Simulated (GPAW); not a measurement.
# Cost against accuracy in the optics of TiO2 (Rutile)

Settings are changed, step by step, from a base run on TiO2 (Rutile).

Method: DFT, LDA, plane-wave PAW (GPAW data sets), scalar-relativistic, RPA, optical limit, in GPAW 26.7.0.

## (1) The starting structure

It takes space group P4_2/mnm (No. 136, tetragonal). Conventional cell: a = 4.592 Å, b = 4.592 Å, c = 2.957 Å, α = 90.00°, β = 90.00°, γ = 90.00°. Nearest to Ti lie 6 O at 1.95 to 1.98 Å. Nearest to O lie 3 Ti at 1.95 to 1.98 Å. Farther neighbours and most contacts between anions are not listed.

As a file:

```xyz
6
Lattice="4.5922 0.0000 0.0000 0.0000 4.5922 0.0000 0.0000 0.0000 2.9574" Properties=species:S:1:pos:R:3 pbc="T T T"
Ti    2.2961    2.2961    1.4787
Ti    0.0000    0.0000    0.0000
O     3.6965    0.8957    1.4787
O     3.1918    3.1918    0.0000
O     0.8957    3.6965    1.4787
O     1.4004    1.4004    0.0000
```

## (2) Bands for the response

The response needs many more empty bands than the density does.

This step: DFT, LDA, plane-wave PAW (GPAW data sets), scalar-relativistic, bands at fixed density (GPAW 26.7.0).

The input, nscf.py:

```python
from ase.dft.bandgap import bandgap
from gpaw import GPAW, FermiDirac

calc = GPAW('gs.gpw').fixed_density(kpts={'size': (7, 7, 10), 'gamma': True}, nbands=76, convergence={'bands': 70},
                                    occupations=FermiDirac(0.001), txt='nscf.txt')
print('gap (eV)', bandgap(calc, output=None)[0])
print('direct gap (eV)', bandgap(calc, direct=True, output=None)[0])
print('top band over the Fermi level (eV)', min(calc.get_eigenvalues(kpt=k)[69] for k in range(len(calc.get_ibz_k_points()))) - calc.get_fermi_level())
calc.write('full.gpw', mode='all')
```

Started as:

```bash
$ OMP_NUM_THREADS=1 python nscf.py
```

Numbers of over 12 decimals in the logs are rounded to 6 here.

What it wrote:

```text
Diagonalizing LCAO Hamiltonian
Converting LCAO to pw mode
convergence criteria:
- Maximum integral of absolute [eigenst]ate change: 4e-08 eV^2 / valence electron
maximum number of iterations: 150

SCF iterations
|iter     |      energy | eigst |  dens |
|iter:   1||             | +3.30 |       |
|iter:   2||             | +2.02 |       |
|iter:   3||             | +1.03 |       |
[...]
|iter:  18||             | -6.76 |       |
|iter:  19||             | -7.16 |       |
|iter:  20||             | -7.56c|       |
SCF steps: 20
  __  _  _
 | _ |_)|_||  |
 |__||  | ||/\| - 26.7.0

Versions:
  Python: 3.12.14
  ASE:    3.29.0
  Numpy:  2.5.5
  Scipy:  1.18.1
  Libxc:  7.0.0

Input parameters:
  mode=PW(ecut=500.0),
  convergence={'bands': 70},
  gpts=array([24, 24, 16]),
  kpts=MonkhorstPack(size=(7, 7, 10), gamma=True),
  maxiter=150,
  nbands=76,
  occupations=Occupations(name='fermi-dirac', width=0.001, fixmagmom=False),
  parallel={},
  xc=XC(name='LDA')

--- standard output ---
gap (eV) 1.800687
direct gap (eV) 1.800687
top band over the Fermi level (eV) 37.333922
```

Run time: 6.2 min. Hardware: 1 thread of Arm Neoverse V1, shared host; peak memory 0.39 GiB.

Numbers from this step:

- gap on the k-mesh: 1.801 eV
- direct gap on the mesh: 1.801 eV

## (3) Dielectric function, RPA

Local fields let the induced charge screen the field inside the cell, which as a rule lowers ε, most along directions where the density is uneven.

This step: DFT, LDA, plane-wave PAW (GPAW data sets), scalar-relativistic, RPA, optical limit (GPAW 26.7.0).

The input, df.py:

```python
from gpaw.response.df import DielectricFunction

df = DielectricFunction('full.gpw', frequencies={'type': 'nonlinear', 'domega0': 0.03, 'omega2': 8},
                        ecut=50,
                        eta=0.15,
                        nbands=70,
                        txt='df.txt')
for direction in ['x', 'z']:
    df.get_dielectric_function(xc='RPA', direction=direction, filename=f'df_{direction}.csv')
```

Started as:

```bash
$ OMP_NUM_THREADS=1 python df.py
```

What it wrote:

```text
Using integrator: PointIntegrator
NonLinearFrequencyDescriptor(from 0.000 to 97.120 eV, 538 points)
Nonperiodic BCs:  [False False False]
Using integrator: PointIntegrator
NonLinearFrequencyDescriptor(from 0.000 to 97.120 eV, 538 points)
Nonperiodic BCs:  [False False False]

Calculating chi0 body with:
    Ground state adapter containing:
    Number of spins: 1
    Number of kpoints: 490
    Number of irreducible kpoints: 96
    Number of completely occupied states: 24
    Number of partially occupied states: 24

    Linear response parametrization:
    q_c: [0.0, 0.0, 0.0]
[...]
Calculating chi0 optical extensions with:
    Ground state adapter containing:
    Number of spins: 1
    Number of kpoints: 490
    Number of irreducible kpoints: 96
    Number of completely occupied states: 24
    Number of partially occupied states: 24

    Linear response parametrization:
    Number of frequency points: 538
    Planewave cutoff: 50.0
    Number of bands: 70
    Number of planewaves: 47
    Broadening (eta): 0.15
Integrating chi0 head and wings.

Symmetries of q_c:
    Direct symmetries (Uq -> q): 8
    Indirect symmetries (TUq -> q): 0
In total 8 allowed symmetries.

96 groups of equivalent kpoints. 80.408163% reduction.

Integral kind: spectral function wings
```

Run time: 44 s. Hardware: 1 thread; peak memory 0.29 GiB.

This step gave:

```
electronic dielectric constant ε∞, mean over x, y and z (by symmetry where fewer were run) : 7.267
main peak of Im epsilon, first axis                                                        : 3.765 eV
```

Values under the direct gap are tails of Lorentzian lines. Table of Im ε by photon energy; read off at these points:

```tsv
photon energy (eV)	E ∥ x	E ∥ z
0.00	0	0
0.50	0.0470	0.0601
1.00	0.108	0.138
1.50	0.212	0.273
2.00	0.497	0.629
2.50	1.92	3.07
3.00	7.13	8.68
3.50	7.50	10.3
3.72	7.72	10.6
3.76	7.76	10.5
4.00	7.23	9.58
4.38	7.51	7.61
4.50	7.35	6.88
5.00	5.23	4.84
5.50	3.70	3.92
6.00	3.14	4.48
6.50	3.77	5.03
7.00	4.89	6.62
7.50	5.67	11.4
7.61	5.83	10.8
8.00	5.02	7.39
8.50	3.85	5.64
9.00	2.26	3.77
9.50	1.76	3.00
10.00	1.86	1.80
10.50	1.49	1.11
11.00	1.35	0.979
11.50	1.43	0.739
12.00	1.34	0.654
12.50	1.33	0.830
13.00	1.72	0.727
13.50	1.09	0.767
```

The most distinct maxima of the Im ε (E ∥ x) lie at 3.76 and 7.61 eV, the highest at 3.76 eV. 

## (4) Scissors of 0.4 eV

A scissors shift moves all empty bands up rigidly, as a cheap stand-in for the quasiparticle correction.

Edit df.py of step 3 so:

```diff
@@ -6,2 +6,3 @@
                         nbands=70,
+                        eshift=0.4,
                         txt='df.txt')
```

Started as:

```bash
$ OMP_NUM_THREADS=1 python df.py
```

What it wrote:

```text
Using integrator: PointIntegrator
NonLinearFrequencyDescriptor(from 0.000 to 97.120 eV, 538 points)
Nonperiodic BCs:  [False False False]
Using integrator: PointIntegrator
NonLinearFrequencyDescriptor(from 0.000 to 97.120 eV, 538 points)
Nonperiodic BCs:  [False False False]

Calculating chi0 body with:
    Ground state adapter containing:
    Number of spins: 1
    Number of kpoints: 490
    Number of irreducible kpoints: 96
    Number of completely occupied states: 24
    Number of partially occupied states: 24

    Linear response parametrization:
    q_c: [0.0, 0.0, 0.0]
[...]
Calculating chi0 optical extensions with:
    Ground state adapter containing:
    Number of spins: 1
    Number of kpoints: 490
    Number of irreducible kpoints: 96
    Number of completely occupied states: 24
    Number of partially occupied states: 24

    Linear response parametrization:
    Number of frequency points: 538
    Planewave cutoff: 50.0
    Number of bands: 70
    Number of planewaves: 47
    Broadening (eta): 0.15
Integrating chi0 head and wings.

Symmetries of q_c:
    Direct symmetries (Uq -> q): 8
    Indirect symmetries (TUq -> q): 0
In total 8 allowed symmetries.

96 groups of equivalent kpoints. 80.408163% reduction.

Integral kind: spectral function wings
```

It took 44 s on 1 thread; peak memory 0.29 GiB.

Read-outs, printed or worked out from the files:

| Property | Result |
| --- | --- |
| electronic dielectric constant ε∞, mean over x, y and z (by symmetry where fewer were run) | 6.800 |
| main peak of Im epsilon, first axis | 4.164 eV |

The runs together, line E ∥ x. Im ε, E ∥ x against photon energy; read off at these points:

```tsv
photon energy (eV)	base run	scissors of 0.4 eV
0.000	0	0
0.250	0.0228	0.0166
0.500	0.0470	0.0341
0.750	0.0745	0.0533
1.000	0.108	0.0755
1.250	0.151	0.102
1.500	0.212	0.137
1.750	0.309	0.184
2.000	0.497	0.255
2.250	0.889	0.378
2.500	1.92	0.617
2.750	4.91	1.21
3.000	7.13	2.72
3.250	7.15	6.62
3.500	7.50	7.03
3.750	7.75	7.34
4.000	7.23	7.46
4.156	6.91	7.78
4.250	7.17	7.67
4.380	7.51	7.33
4.500	7.35	6.91
4.750	6.31	7.47
5.000	5.23	7.03
5.250	4.24	5.76
5.500	3.70	4.87
5.750	3.34	3.94
6.000	3.14	3.63
6.250	3.51	3.18
6.500	3.77	3.27
6.750	4.24	3.67
7.000	4.89	3.96
7.250	5.01	4.44
7.500	5.67	5.00
7.612	5.83	4.99
7.750	5.77	5.15
8.000	5.02	5.83
8.250	4.65	5.56
8.500	3.85	4.90
8.750	3.07	4.26
9.000	2.26	3.60
9.250	1.90	2.69
9.500	1.76	2.04
9.750	1.79	1.86
10.000	1.86	1.72
10.250	1.64	1.90
10.500	1.49	1.78
10.750	1.40	1.58
11.000	1.35	1.44
11.250	1.29	1.45
11.500	1.43	1.29
11.750	1.32	1.33
12.000	1.34	1.42
12.250	1.24	1.31
12.500	1.33	1.36
12.750	1.74	1.20
13.000	1.72	1.54
13.250	1.26	1.80
13.500	1.09	1.50
13.750	0.964	1.17
```

ε∞ goes from 7.27 to 6.80 and the main peak goes from 3.76 to 4.16 eV, at about the same cost with the bands' step included (this step alone took 44 s, against 44 s).

## (5) Scissors of 0.8 eV

Edit df.py of step 4 so:

```diff
@@ -6,3 +6,3 @@
                         nbands=70,
-                        eshift=0.4,
+                        eshift=0.8,
                         txt='df.txt')
```

Started as:

```bash
$ OMP_NUM_THREADS=1 python df.py
```

What it wrote:

```text
Using integrator: PointIntegrator
NonLinearFrequencyDescriptor(from 0.000 to 97.120 eV, 538 points)
Nonperiodic BCs:  [False False False]
Using integrator: PointIntegrator
NonLinearFrequencyDescriptor(from 0.000 to 97.120 eV, 538 points)
Nonperiodic BCs:  [False False False]

Calculating chi0 body with:
    Ground state adapter containing:
    Number of spins: 1
    Number of kpoints: 490
    Number of irreducible kpoints: 96
    Number of completely occupied states: 24
    Number of partially occupied states: 24

    Linear response parametrization:
    q_c: [0.0, 0.0, 0.0]
[...]
Calculating chi0 optical extensions with:
    Ground state adapter containing:
    Number of spins: 1
    Number of kpoints: 490
    Number of irreducible kpoints: 96
    Number of completely occupied states: 24
    Number of partially occupied states: 24

    Linear response parametrization:
    Number of frequency points: 538
    Planewave cutoff: 50.0
    Number of bands: 70
    Number of planewaves: 47
    Broadening (eta): 0.15
Integrating chi0 head and wings.

Symmetries of q_c:
    Direct symmetries (Uq -> q): 8
    Indirect symmetries (TUq -> q): 0
In total 8 allowed symmetries.

96 groups of equivalent kpoints. 80.408163% reduction.

Integral kind: spectral function wings
```

Run time: 44 s. Hardware: 1 thread; peak memory 0.29 GiB.

Numbers from this step:

```
electronic dielectric constant ε∞, mean over x, y and z (by symmetry where fewer were run) : 6.408
main peak of Im epsilon, first axis                                                        : 4.564 eV
```

The runs together, line E ∥ x. Table of Im ε, E ∥ x by photon energy; read off at these points:

```tsv
photon energy (eV)	base run	scissors of 0.8 eV
0.00	0	0
0.50	0.0470	0.0257
1.00	0.108	0.0556
1.50	0.212	0.0963
2.00	0.497	0.163
2.50	1.92	0.302
3.00	7.13	0.790
3.50	7.50	4.05
3.76	7.76	7.23
4.00	7.23	7.15
4.38	7.51	7.45
4.50	7.35	7.70
4.56	7.16	7.79
5.00	5.23	7.04
5.50	3.70	6.60
6.00	3.14	4.45
6.50	3.77	3.47
7.00	4.89	3.44
7.50	5.67	4.17
7.61	5.83	4.34
8.00	5.02	4.99
8.39	4.12	5.82
8.50	3.85	5.80
9.00	2.26	4.78
9.50	1.76	3.27
10.00	1.86	1.92
10.50	1.49	1.75
11.00	1.35	1.69
11.50	1.43	1.41
12.00	1.34	1.30
12.50	1.33	1.37
13.00	1.72	1.30
13.50	1.09	1.69
```

ε∞ goes from 7.27 to 6.41 and the main peak goes from 3.76 to 4.56 eV, at about the same cost with the bands' step included (this step alone took 44 s, against 44 s).

## (6) Scissors of 1.2 eV

The gap is opened by hand; the transitions move up and the static response falls.

Edit df.py of step 5 so:

```diff
@@ -6,3 +6,3 @@
                         nbands=70,
-                        eshift=0.8,
+                        eshift=1.2,
                         txt='df.txt')
```

Started as:

```bash
$ OMP_NUM_THREADS=1 python df.py
```

What it wrote:

```text
Using integrator: PointIntegrator
NonLinearFrequencyDescriptor(from 0.000 to 97.120 eV, 538 points)
Nonperiodic BCs:  [False False False]
Using integrator: PointIntegrator
NonLinearFrequencyDescriptor(from 0.000 to 97.120 eV, 538 points)
Nonperiodic BCs:  [False False False]

Calculating chi0 body with:
    Ground state adapter containing:
    Number of spins: 1
    Number of kpoints: 490
    Number of irreducible kpoints: 96
    Number of completely occupied states: 24
    Number of partially occupied states: 24

    Linear response parametrization:
    q_c: [0.0, 0.0, 0.0]
[...]
Calculating chi0 optical extensions with:
    Ground state adapter containing:
    Number of spins: 1
    Number of kpoints: 490
    Number of irreducible kpoints: 96
    Number of completely occupied states: 24
    Number of partially occupied states: 24

    Linear response parametrization:
    Number of frequency points: 538
    Planewave cutoff: 50.0
    Number of bands: 70
    Number of planewaves: 47
    Broadening (eta): 0.15
Integrating chi0 head and wings.

Symmetries of q_c:
    Direct symmetries (Uq -> q): 8
    Indirect symmetries (TUq -> q): 0
In total 8 allowed symmetries.

96 groups of equivalent kpoints. 80.408163% reduction.

Integral kind: spectral function wings
```

Elapsed: 44 s, on 1 thread; peak memory 0.29 GiB.

Read-outs, printed or worked out from the files:

```
electronic dielectric constant ε∞, mean over x, y and z (by symmetry where fewer were run) : 6.074
main peak of Im epsilon, first axis                                                        : 4.965 eV
```

The runs together, line E ∥ x. Table of Im ε, E ∥ x by photon energy; read off at these points:

```tsv
photon energy (eV)	base run	scissors of 1.2 eV
0.00	0	0
0.50	0.0470	0.0199
1.00	0.108	0.0425
1.50	0.212	0.0714
2.00	0.497	0.114
2.50	1.92	0.187
3.00	7.13	0.358
3.50	7.50	1.05
3.76	7.76	2.37
4.00	7.23	5.83
4.38	7.51	7.14
4.50	7.35	7.24
5.00	5.23	7.76
5.50	3.70	7.36
6.00	3.14	6.04
6.50	3.77	4.08
7.00	4.89	3.26
7.50	5.67	3.60
7.61	5.83	3.73
8.00	5.02	4.33
8.50	3.85	5.05
8.83	2.75	5.83
9.00	2.26	5.69
9.50	1.76	4.47
10.00	1.86	2.89
10.50	1.49	1.89
11.00	1.35	1.86
11.50	1.43	1.62
12.00	1.34	1.44
12.50	1.33	1.31
13.00	1.72	1.33
13.50	1.09	1.22
```

ε∞ goes from 7.27 to 6.07 and the main peak goes from 3.76 to 4.96 eV, at about the same cost with the bands' step included (this step alone took 44 s, against 44 s).

The most distinct maxima of the Im ε, E ∥ x (base run) lie at 3.76 and 7.61 eV, the highest at 3.76 eV. 

## (7) Scissors of 1.6 eV

Edit df.py of step 6 so:

```diff
@@ -6,3 +6,3 @@
                         nbands=70,
-                        eshift=1.2,
+                        eshift=1.6,
                         txt='df.txt')
```

Started as:

```bash
$ OMP_NUM_THREADS=1 python df.py
```

What it wrote:

```text
Using integrator: PointIntegrator
NonLinearFrequencyDescriptor(from 0.000 to 97.120 eV, 538 points)
Nonperiodic BCs:  [False False False]
Using integrator: PointIntegrator
NonLinearFrequencyDescriptor(from 0.000 to 97.120 eV, 538 points)
Nonperiodic BCs:  [False False False]

Calculating chi0 body with:
    Ground state adapter containing:
    Number of spins: 1
    Number of kpoints: 490
    Number of irreducible kpoints: 96
    Number of completely occupied states: 24
    Number of partially occupied states: 24

    Linear response parametrization:
    q_c: [0.0, 0.0, 0.0]
[...]
Calculating chi0 optical extensions with:
    Ground state adapter containing:
    Number of spins: 1
    Number of kpoints: 490
    Number of irreducible kpoints: 96
    Number of completely occupied states: 24
    Number of partially occupied states: 24

    Linear response parametrization:
    Number of frequency points: 538
    Planewave cutoff: 50.0
    Number of bands: 70
    Number of planewaves: 47
    Broadening (eta): 0.15
Integrating chi0 head and wings.

Symmetries of q_c:
    Direct symmetries (Uq -> q): 8
    Indirect symmetries (TUq -> q): 0
In total 8 allowed symmetries.

96 groups of equivalent kpoints. 80.408163% reduction.

Integral kind: spectral function wings
```

Wall time 44 s (1 thread); peak memory 0.29 GiB.

This step gave:

| Item | Value |
| --- | --- |
| electronic dielectric constant ε∞, mean over x, y and z (by symmetry where fewer were run) | 5.785 |
| main peak of Im epsilon, first axis | 5.365 eV |

The runs together, line E ∥ x. Table of Im ε, E ∥ x by photon energy; read off at these points:

```tsv
photon energy (eV)	base run	scissors of 1.6 eV
0.00	0	0
0.50	0.0470	0.0158
1.00	0.108	0.0334
1.50	0.212	0.0550
2.00	0.497	0.0845
2.50	1.92	0.130
3.00	7.13	0.214
3.50	7.50	0.431
3.76	7.76	0.722
4.00	7.23	1.42
4.38	7.51	5.48
4.50	7.35	7.11
5.00	5.23	7.46
5.37	3.89	7.80
5.50	3.70	7.60
6.00	3.14	7.53
6.50	3.77	5.58
7.00	4.89	3.85
7.50	5.67	3.15
7.61	5.83	3.16
8.00	5.02	3.72
8.50	3.85	4.60
9.00	2.26	5.31
9.22	1.90	5.83
9.50	1.76	5.38
10.00	1.86	4.10
10.50	1.49	2.53
11.00	1.35	1.83
11.50	1.43	1.91
12.00	1.34	1.56
12.50	1.33	1.46
13.00	1.72	1.38
13.50	1.09	1.33
```

ε∞ goes from 7.27 to 5.79 and the main peak goes from 3.76 to 5.37 eV, at about the same cost with the bands' step included (this step alone took 44 s, against 44 s).

The most distinct maxima of the Im ε, E ∥ x (base run) lie at 3.76 and 7.61 eV, the highest at 3.76 eV. 

## (8) Scissors of 2 eV

Edit df.py of step 7 so:

```diff
@@ -6,3 +6,3 @@
                         nbands=70,
-                        eshift=1.6,
+                        eshift=2.0,
                         txt='df.txt')
```

Started as:

```bash
$ OMP_NUM_THREADS=1 python df.py
```

What it wrote:

```text
Using integrator: PointIntegrator
NonLinearFrequencyDescriptor(from 0.000 to 97.120 eV, 538 points)
Nonperiodic BCs:  [False False False]
Using integrator: PointIntegrator
NonLinearFrequencyDescriptor(from 0.000 to 97.120 eV, 538 points)
Nonperiodic BCs:  [False False False]

Calculating chi0 body with:
    Ground state adapter containing:
    Number of spins: 1
    Number of kpoints: 490
    Number of irreducible kpoints: 96
    Number of completely occupied states: 24
    Number of partially occupied states: 24

    Linear response parametrization:
    q_c: [0.0, 0.0, 0.0]
[...]
Calculating chi0 optical extensions with:
    Ground state adapter containing:
    Number of spins: 1
    Number of kpoints: 490
    Number of irreducible kpoints: 96
    Number of completely occupied states: 24
    Number of partially occupied states: 24

    Linear response parametrization:
    Number of frequency points: 538
    Planewave cutoff: 50.0
    Number of bands: 70
    Number of planewaves: 47
    Broadening (eta): 0.15
Integrating chi0 head and wings.

Symmetries of q_c:
    Direct symmetries (Uq -> q): 8
    Indirect symmetries (TUq -> q): 0
In total 8 allowed symmetries.

96 groups of equivalent kpoints. 80.408163% reduction.

Integral kind: spectral function wings
```

Wall time 45 s (1 thread); peak memory 0.29 GiB.

Read-outs, printed or worked out from the files:

| Property | Result |
| --- | --- |
| electronic dielectric constant ε∞, mean over x, y and z (by symmetry where fewer were run) | 5.532 |
| main peak of Im epsilon, first axis | 5.766 eV |

The runs together, line E ∥ x. Im ε, E ∥ x against photon energy; read off at these points:

```tsv
photon energy (eV)	base run	scissors of 2 eV
0.00	0	0
0.50	0.0470	0.0129
1.00	0.108	0.0269
1.50	0.212	0.0436
2.00	0.497	0.0652
2.50	1.92	0.0963
3.00	7.13	0.146
3.50	7.50	0.243
3.76	7.76	0.343
4.00	7.23	0.524
4.38	7.51	1.34
4.50	7.35	1.95
5.00	5.23	7.17
5.50	3.70	7.54
5.77	3.30	7.80
6.00	3.14	7.26
6.50	3.77	7.38
7.00	4.89	5.26
7.50	5.67	3.71
7.61	5.83	3.63
8.00	5.02	3.16
8.50	3.85	3.79
9.00	2.26	4.89
9.50	1.76	5.66
9.62	1.71	5.83
10.00	1.86	5.04
10.50	1.49	3.86
11.00	1.35	2.27
11.50	1.43	1.77
12.00	1.34	1.87
12.50	1.33	1.50
13.00	1.72	1.36
13.50	1.09	1.45
```

ε∞ goes from 7.27 to 5.53 and the main peak goes from 3.76 to 5.77 eV, at about the same cost with the bands' step included (this step alone took 45 s, against 44 s).

The most distinct maxima of the Im ε, E ∥ x (base run) lie at 3.76 and 7.61 eV, the highest at 3.76 eV. 

## (9) The ladder

Times include the step that made the bands; memory is that of the last step alone.

Times are for 1 thread of Arm Neoverse V1, shared host. Results by setting:

```tsv
no.	run	electronic dielectric constant ε∞, mean over x, y and z (by symmetry where fewer were run)	main peak of Im epsilon, first axis (eV)	time	memory (GiB)
1	dielectric function, RPA	7.267	3.765	7 min	0.29
2	scissors of 0.4 eV	6.800	4.164	7 min	0.29
3	scissors of 0.8 eV	6.408	4.564	6.9 min	0.29
4	scissors of 1.2 eV	6.074	4.965	6.9 min	0.29
5	scissors of 1.6 eV	5.785	5.365	6.9 min	0.29
6	scissors of 2 eV	5.532	5.766	7 min	0.29
```

## (10) Outcome

```yaml
electronic_dielectric_constant_eps_infinity_mean_over_x_y_and_z_by_symmetry_where_fewer_were_run_rpa: 7.27
main_peak_of_im_epsilon_first_axis: 3.76 eV
```

What this shows: ε∞ moves most in “scissors of 2 eV” (-24 %), “scissors of 1.6 eV” (-20 %) and “scissors of 1.2 eV” (-16 %). On the mesh the gap is 1.80 eV and the least direct gap 1.80 eV. Across the runs of step 9 the electronic dielectric constant ε∞, mean over x, y and z (by symmetry where fewer were run) runs from 5.53 (scissors of 2 eV) to 7.27 (dielectric function, RPA). Excitons and phonon-assisted transitions are missing; LDA gaps are as a rule too small, which pulls the onset down and ε∞ up. The sum runs over mesh points, so small or evenly spaced maxima can still be ripples of the mesh. In this version of GPAW the matrix elements of the optical limit are incomplete, which can lower ε − 1 by up to a tenth where first-row anions or d states rule, and shift it by more in d metals.

[Machine, clock and banner lines and Python warnings are left out of the logs.]

[Logs are printed without paths, hosts, clocks, repeated set-up lines and the standing remarks that a program may print on its own settings, such as how far it seeks lower states.]

[Hosts, paths, dates, database ids (printed as entryN), source tags and the programs' standing remarks are cut or masked in the printed files.]
